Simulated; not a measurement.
# Where Pb_Al puts its levels in the gap of AlGaN2 (P3m1)

Charge states of Pb_Al in AlGaN2 (P3m1), set against the band edges. Model: a cell of 72 host atoms with 1 Al taken out and 1 Pb put in.

Program: an electronic-structure code. Level of theory: place-levels on PBEsol runs: charge-transition levels and formation energies with image-charge correction and potential alignment at the atomic sites. Results are calculated unless marked as measured.

**1. The structure**

The cell holds 72 atoms: 17 Al, 18 Ga, 36 N and 1 Pb. Cell: a = 9.440 Å, b = 9.440 Å, c = 10.193 Å, α = 90.0°, β = 90.0°, γ = 120.0°. It derives from AlGaN2 (space group P3m1). Nearest the centre at fractional (0.667, 0.667, 0.500): Pb65 at 0.00 Å, N68 at 1.90 Å, N47 at 1.91 Å, N71 at 1.91 Å, N39 at 1.91 Å, Ga46 at 3.12 Å, Ga70 at 3.12 Å, Ga38 at 3.12 Å.

Structure file:

```xyz
72
Lattice="9.4401 0.0000 0.0000 -4.7200 8.1753 0.0000 0.0000 0.0000 10.1926" Properties=species:S:1:pos:R:3 pbc="T T T"
Al    0.0000    0.0000    5.0939
Ga    1.5733    0.9084    2.5339
N     1.5733    0.9084    0.5736
N     0.0000    0.0000    3.1959
Al    0.0000    0.0000   10.1902
Ga    1.5733    0.9084    7.6302
N     1.5733    0.9084    5.6700
N     0.0000    0.0000    8.2923
Al   -1.5733    2.7251    5.0939
Ga    0.0000    3.6335    2.5339
N     0.0000    3.6335    0.5736
N    -1.5733    2.7251    3.1959
Al   -1.5733    2.7251   10.1902
Ga    0.0000    3.6335    7.6302
N     0.0000    3.6335    5.6700
N    -1.5733    2.7251    8.2923
Al   -3.1467    5.4502    5.0939
Ga   -1.5733    6.3586    2.5339
N    -1.5733    6.3586    0.5736
N    -3.1467    5.4502    3.1959
Al   -3.1467    5.4502   10.1902
Ga   -1.5733    6.3586    7.6302
N    -1.5733    6.3586    5.6700
N    -3.1467    5.4502    8.2923
Al    3.1467    0.0000    5.0939
Ga    4.7200    0.9084    2.5339
N     4.7200    0.9084    0.5736
N     3.1467    0.0000    3.1959
Al    3.1467    0.0000   10.1902
Ga    4.7200    0.9084    7.6302
N     4.7200    0.9084    5.6700
N     3.1467    0.0000    8.2923
Al    1.5733    2.7251    5.0939
Ga    3.1467    3.6335    2.5339
N     3.1467    3.6335    0.5736
N     1.5733    2.7251    3.1959
Al    1.5733    2.7251   10.1902
Ga    3.1467    3.6335    7.6302
N     3.1467    3.6335    5.6700
N     1.5733    2.7251    8.2923
Al    0.0000    5.4502    5.0939
Ga    1.5733    6.3586    2.5339
N     1.5733    6.3586    0.5736
N     0.0000    5.4502    3.1959
Al    0.0000    5.4502   10.1902
Ga    1.5733    6.3586    7.6302
N     1.5733    6.3586    5.6700
N     0.0000    5.4502    8.2923
Al    6.2934    0.0000    5.0939
Ga    7.8667    0.9084    2.5339
N     7.8667    0.9084    0.5736
N     6.2934    0.0000    3.1959
Al    6.2934    0.0000   10.1902
Ga    7.8667    0.9084    7.6302
N     7.8667    0.9084    5.6700
N     6.2934    0.0000    8.2923
Al    4.7200    2.7251    5.0939
Ga    6.2934    3.6335    2.5339
N     6.2934    3.6335    0.5736
N     4.7200    2.7251    3.1959
Al    4.7200    2.7251   10.1902
Ga    6.2934    3.6335    7.6302
N     6.2934    3.6335    5.6700
N     4.7200    2.7251    8.2923
Pb    3.1467    5.4502    5.0939
Ga    4.7200    6.3586    2.5339
N     4.7200    6.3586    0.5736
N     3.1467    5.4502    3.1959
Al    3.1467    5.4502   10.1902
Ga    4.7200    6.3586    7.6302
N     4.7200    6.3586    5.6700
N     3.1467    5.4502    8.2923
```

Known beforehand: the electronic dielectric constant, (5.11, 5.11, 5.28), and the static one, (9.11, 9.11, 10.27), from a response run on this crystal (DFPT, PBEsol) at that run's own cell.

The cell's shortest repeat is 9.4 Å.

**2. The runs of each charge state**

A transition level is the Fermi level at which two charge states cost the same, so each charge needs its own total energy, at its own relaxed structure.

Random displacements of about 0.05 Å break the site symmetry at the start, so that the relaxation can reach a distorted minimum if there is one. Forces are taken at one point at (¼, ¼, ¼). The cell holds 1 electron more than the neutral one, with a uniform background that keeps it neutral on the whole.

The sampling was tested on the host first: at the k-points planned (1x1x1 shifted 0.25 0.25 0.25) its energy lies -0.020 eV an atom from the dense-mesh value, under the bound of 0.02 eV set for this test; that bounds the host's error, not the defect's.

One of the inputs; charge, spin and start change from state to state.

Input file qm1.relax/input.yaml:

```yaml
crystal:
  lattice:
    - [3.14668549, 0.0, 0.0]
    - [-1.57334275, 2.72510957, 0.0]
    - [0.0, 0.0, 5.09631801]
  atoms:
    - { symbol: Al, position: [0.0, 0.0, 0.99952902] }
    - { symbol: Ga, position: [0.66666667, 0.33333333, 0.4972043] }
    - { symbol: "N", position: [0.66666667, 0.33333333, 0.11255905] }
    - { symbol: "N", position: [0.0, 0.0, 0.62710764] }
  supercell: [3, 3, 2]
  defects: [{ substitution: { at: 64, symbol: Pb } }]
total_charge: -1
basis:
  ecutwfc: 420
  xc_grid: 2
hamiltonian:
  xc: pbesol
kpoints:
  mp_grid: { grid: [1, 1, 1], shift: [0.25, 0.25, 0.25] }
scf:
  occupations: { method: fixed }
  max_iter: 60
output:
  forces: true
  charged_corrections: { epsilon: [5.11, 5.11, 5.28], static_epsilon: [9.11, 9.11, 10.27] }
relax:
  f_tol: 0.02
  max_steps: 80
  random_displacement: { amplitude: 0.05, seed: 6110 }
checkpoint:
  write: "../qm1.relax.run"
  compress: false
  write_wavefunctions: true
  write_every: 100000
```

Started as:

```
> dft run input.yaml --threads 4 --pin off --max-ram 7536MiB --backend cpu --events-out ev --progress --plain --runs-dir out
```

The relaxed structure is kept and the sampling changed to a 2×2×2 shifted mesh.

The run of this state that the levels use, under PBEsol:

Input file qm1.point/input.yaml:

```yaml
crystal:
  checkpoint: "../qm1.relax.run"
  host: checkpoint
total_charge: -1
basis:
  ecutwfc: 420
  xc_grid: 2
hamiltonian:
  xc: pbesol
kpoints:
  mp_grid: { grid: [2, 2, 2], shift: [0.5, 0.5, 0.5] }
scf:
  occupations: { method: fermi_dirac, width: 0.01 }
  max_iter: 60
output:
  forces: true
  eigenvalues: true
  charged_corrections:
    epsilon: [5.11, 5.11, 5.28]
    static_epsilon: [9.11, 9.11, 10.27]
    defect_position: [0.666667, 0.666667, 0.499765]
  eigenstates: { localisation: true }
  populations: true
  band_densities: [{ bands: [v1, v1] }, { bands: [c1, c1] }]
  write_density: true
  write_potential: true
  volumetric_format: npy
checkpoint:
  read: "../qm1.relax.run"
  write: "../qm1.point.run"
  compress: false
  write_wavefunctions: false
  write_every: 100000
```

Relaxations under PBEsol at one point at (¼, ¼, ¼); times on 4 threads of Arm Neoverse V2, shared host:

| charge | moment (μB) | occupations | outcome | steps | largest displacement against the far atoms (Å) | time |
| --- | --- | --- | --- | --- | --- | --- |
| −1 | 0 | fixed | converged | 11 | 0.93 | 2.1 min |
| 0 | 1 | fixed | converged | 9 | 0.42 | 3.7 min |

Single points under PBEsol at a 2×2×2 shifted mesh; times on 4 threads of Arm Neoverse V2, shared host:

| charge | moment (μB) | occupations | outcome | time |
| --- | --- | --- | --- | --- |
| −1 | 0 | fermi-dirac | converged | 83 s |
| 0 | 1 | fermi-dirac | converged | 3.1 min |

Distances (Å) from Pb65 to the nearest atoms after relaxation with PBEsol:

| charge | moment (μB) | 1. | 2. | 3. | 4. | 5. | 6. |
| --- | --- | --- | --- | --- | --- | --- | --- |
| −1 | 0 | N 2.27 | N 2.28 | N 2.28 | N 2.62 | Ga 3.10 | Ga 3.10 |
| 0 | 1 | N 2.22 | N 2.23 | N 2.23 | N 2.26 | Al 3.18 | Al 3.18 |

**3. place-levels, PBEsol**

A charged cell interacts with its images and the background, and its potential has another zero than the host's. place-levels removes the first by a point-charge model, screened by the static dielectric constant since the ions have relaxed around the charge, and the second by comparing potentials at atoms far from the defect.

The host is a run of the defect-free crystal in the same cutoffs, grids and k-points, so that basis and sampling errors cancel in part in the differences. Its band edges come from a run of the primitive cell that searches the zone for them. The host is run in a cell of 36 atoms on a matching mesh. Chemical potentials are energies per atom of Al (fcc) and Pb (fcc), run with the same functional and cutoff.

Input file levels.point.yaml:

```yaml
host:
  run: host.point.run
  levels_from: { run: edges.point.run }
states: [qm1.point.run, q0_M1.point.run]
geometry_from:
  qm1.point.run: qm1.relax.run
  q0_M1.point.run: q0_M1.relax.run
  host.point.run: host.relax.run
chemical_potentials:
  Al:
    energy: -524.553864
    dataset: <sha256 of the dataset>
  Pb:
    energy: -11754.942211
    dataset: <sha256 of the dataset>
epsilon: [5.11, 5.11, 5.28]
static_epsilon: [9.11, 9.11, 10.27]
vertical:
  - { from: qm1.point.run, to: qm1.point_neutral.run }
```

Started as:

```
> dft place-levels levels.point.yaml -- --threads 4 --pin off --max-ram 7536MiB
```

Numbers of over 12 decimals in the logs are rounded to 6 here.

Output:

```text
[... repeated set-up lines and file paths are left out, and long positions are rounded to six places ...]
(0/-1) 2.258 eV above the valence edge, 0.557 eV under the conduction edge
formation energy of charge 0: +6.403 eV with the Fermi level at the valence edge
formation energy of charge -1: +8.661 eV with the Fermi level at the valence edge
vertical -1 to 0: no energy, since no alignment is typed
  the change from vertical[0].from (qm1.point.run) to vertical[0].to (qm1.point_neutral.run): by its potential at epsilon [5.11, 5.11, 5.28] it stands at 0.642 0.691 0.488, with an rms radius of about 2.4 Å (1.1 1.1 1.9 Å across the planes of the cell's [...]
  edges by pbesol of host.levels_from (edges.point.run), its mesh sampled to repeats of 30.58 Å (the valence edge +0.089 eV and the conduction edge -0.757 eV from those of the host's own run), gap 2.815 eV; the host is sampled to repeats of 18.88 Å
  the defect's cells are sampled to repeats of 18.88 Å, like sampling
  charge 0: +0.000 eV for its dipole among its images, +0.000 omitted
  charge -1: -101731.2718 eV with its correction of -0.130 eV, at epsilon [9.11, 9.11, 10.27], aligned at sites: +0.3649 eV, mean over 33 atomic sites at or beyond 4.72 Å from the host's site at [0.6668, 0.6666, 0.4997] by the defect at [0.6667, 0.6667, [...]
  of states[1] (q0_M1.point.run): its displacements don't fall off away from the defect: farther atoms stand 0.017 Å off the host's places. [...]
  of states[0] (qm1.point.run): it parts from the run at its places by a charge that spreads by about 1.9 Å along one vector (1.8 Å or more is wide), by its potential at epsilon [5.11, 5.11, 5.28], taken for that of held ions (one typed too small widens it), [...]
  of vertical[0].from (qm1.point.run): it parts from the run at its places by a charge that spreads by about 1.9 Å along one vector (1.8 Å or more is wide), by its potential at epsilon [5.11, 5.11, 5.28], taken for that of held ions (one typed too small [...]
```

The job ended after 0.22 s (4 threads of Arm Neoverse V2, shared host).

Levels between the charges placed, in eV above the valence top:

|  | gap (eV) | (0/−1) |
| --- | --- | --- |
| PBEsol | 2.82 | 2.26 |

Corrections by state:

| charge | moment (μB) | image terms and alignment (eV) | band filling (eV) | ε used | over the lowest of its charge, as the program ranks them, band filling apart (eV) |
| --- | --- | --- | --- | --- | --- |
| 0 | 1.0 | 0.000 | - | - | 0.000 |
| −1 | 0.0 | -0.130 | - | principal values (9.11, 9.11, 10.27) | 0.000 |

The charged structures listed were also run neutral, and place-levels reads from each pair, by the potential or the spins, how wide the charge is by which they differ; that can be the carrier of either run.

| charge | rms radius (Å) | spread where it is widest against the cell (Å) | wide from (Å) | reading |
| --- | --- | --- | --- | --- |
| −1 | 2.4 | 1.86 | 1.77 | wide |

The neutral runs of these pairs need not share the spin of the lowest neutral state, and very wide values only mean spread over the cell.

From the program's caveats on the states, each cut to its opening words:

- charge 0 (1 μB): its displacements don't fall off away from the defect: farther atoms stand 0.017 Å off the host's places
- charge −1: it parts from the run at its places by a charge that spreads by about 1.9 Å along one vector (1.8 Å or more is wide), by its potential at epsilon [5.11, 5.11, [...]

Chemical potentials of the elements' reference phases, run alike. Formation energies (elemental references), with the Fermi level at the valence top and at the conduction bottom (gap 2.82 eV):

| charge | at valence top (eV) | at conduction bottom (eV) | correction included (eV) |
| --- | --- | --- | --- |
| 0 | 6.40 | 6.40 | 0.00 |
| −1 | 8.66 | 5.85 | -0.13 |

(Fermi level (eV), lowest formation energy (eV)): (0.00, 6.40), (0.26, 6.40), (0.51, 6.40), (0.77, 6.40), (1.02, 6.40), (1.28, 6.40), (1.54, 6.40), (1.79, 6.40), (2.05, 6.40), (2.30, 6.36), (2.56, 6.10), (2.82, 5.85)

**4. The same at the relaxations' own k-points**

The relaxations' own energies give the levels at their sampling, for comparison.

Input file levels.relax_mesh.yaml:

```yaml
host:
  run: host.relax.run
  levels_from: { run: edges.relax.run }
states: [qm1.relax.run, q0_M1.relax.run]
chemical_potentials:
  Al:
    energy: -524.553864
    dataset: <sha256 of the dataset>
  Pb:
    energy: -11754.942211
    dataset: <sha256 of the dataset>
```

Started as:

```
> dft place-levels levels.relax_mesh.yaml -- --threads 4 --pin off --max-ram 7536MiB
```

Output:

```text
(0/-1) 2.356 eV above the valence edge, 0.459 eV under the conduction edge
formation energy of charge 0: +6.429 eV with the Fermi level at the valence edge
formation energy of charge -1: +8.785 eV with the Fermi level at the valence edge
  edges by pbesol of host.levels_from (edges.relax.run), its mesh sampled to repeats of 30.58 Å (the valence edge +0.271 eV and the conduction edge -1.335 eV from those of the host's own run), gap 2.815 eV; the host is sampled to repeats of 13.89 Å
[... the lines on each state left out ...]
```

Run time: 0.11 s. Hardware: 4 threads.

Levels between neighbouring charges, in eV above the valence top:

|  | gap (eV) | (0/−1) |
| --- | --- | --- |
| one point at (¼, ¼, ¼) | 2.82 | 2.36 |
| a 2×2×2 shifted mesh | 2.82 | 2.26 |

Going from one point at (¼, ¼, ¼) to a 2×2×2 shifted mesh moves the levels that carry no band-filling term by up to 0.10 eV and formation energies against the elements by up to 0.12 eV.

**5. Levels against the band edges, r2SCAN**

r2SCAN on the same structure is run to see how far the result rests on the functional, though not on the errors that semilocal functionals share; the sampling changes too, to one point at (¼, ¼, ¼), so differences hold both changes.

Input file qm1.r2scan/input.yaml:

```yaml
crystal:
  checkpoint: "../qm1.relax.run"
  host: checkpoint
total_charge: -1
basis:
  ecutwfc: 500
  xc_grid: 2
hamiltonian:
  xc: r2scan
kpoints:
  mp_grid: { grid: [1, 1, 1], shift: [0.25, 0.25, 0.25] }
scf:
  occupations: { method: fermi_dirac, width: 0.01 }
  max_iter: 60
output:
  forces: true
  eigenvalues: true
  charged_corrections:
    epsilon: [5.11, 5.11, 5.28]
    static_epsilon: [9.11, 9.11, 10.27]
    defect_position: [0.666667, 0.666667, 0.499765]
checkpoint:
  write: "../qm1.r2scan.run"
  compress: false
  write_wavefunctions: false
  write_every: 100000
```

It took 29 s on 4 threads; peak memory 2.1 GiB; 1.9 min of CPU time.

Input file levels.r2scan.yaml:

```yaml
host:
  run: host.r2scan.run
states: [qm1.r2scan.run, q0_M1.r2scan.run]
geometry_from:
  qm1.r2scan.run: qm1.relax.run
  q0_M1.r2scan.run: q0_M1.relax.run
  host.r2scan.run: host.relax.run
chemical_potentials:
  Al:
    energy: -540.416008
    dataset: <sha256 of the dataset>
  Pb:
    energy: -11920.854236
    dataset: <sha256 of the dataset>
```

Started as:

```
> dft place-levels levels.r2scan.yaml -- --threads 4 --pin off --max-ram 7536MiB
```

Output:

```text
Error: geometry_from (host.relax.run): name the neutral relaxation on whose last places the host stands, to 0.0002 Å
```

Wall time 0.04 s (4 threads).

The program refused the input before any cycle.

The program's message: “Error: geometry_from (host.relax.run): name the neutral relaxation on whose last places the host stands, to 0.0002 Å”

**6. Outcome**

* gap of the host: 2.82 eV (PBEsol)
* level (0/minus 1): 2.26 eV above the valence top
* lowest of the charges placed, just above the valence top (0.02 eV): 0
* lowest of the charges placed, just below the conduction bottom (0.02 eV): −1
* lowest formation energy at mid-gap of the charges run, elemental references: 6.40 eV

**Reading.** Of the charges placed (−1 and 0), the lowest changes at 2.26 eV (0/−1) above the valence top, in a gap of 2.82 eV. Charges above 0 and below −1 were not placed, so these runs say nothing of levels that involve them. States placed: 0 at 1 μB; −1 at 0 μB. Other spin states or structures, where not listed, weren't placed. Pb is taken at its element; compounds, which aren't counted here, bound the chemical potentials and would shift these formation energies. Going from one point at (¼, ¼, ¼) to a 2×2×2 shifted mesh moves the levels that carry no band-filling term by up to 0.10 eV and formation energies against the elements by up to 0.12 eV. Limits: PBEsol makes the gap too small and tends to spread out bound carriers; where a gas molecule sets a chemical potential or the host's formation energy, its binding is uncorrected; spin–orbit coupling, which can matter with heavy atoms, is left out; force components of up to 0.11 eV/Å remain in a run at the final settings.

[Logs are printed without paths, hosts, clocks, repeated set-up lines and the standing remarks that a program may print on its own settings, such as how far it seeks lower states.]

[Hosts, paths, dates, database ids (printed as entryN), source tags and the programs' standing remarks are cut or masked in the printed files.]

[Where a table of states has a column of steps, it counts the stored structures, which are thinned; the runs took as many ionic steps or more.]

[A defect's name tells the site on which it was built; relaxed atoms can leave that site.]

[For some hosts the program warned that the k-mesh of the response run may be too coarse for force constants and the static dielectric constant; such warnings are not shown here.]
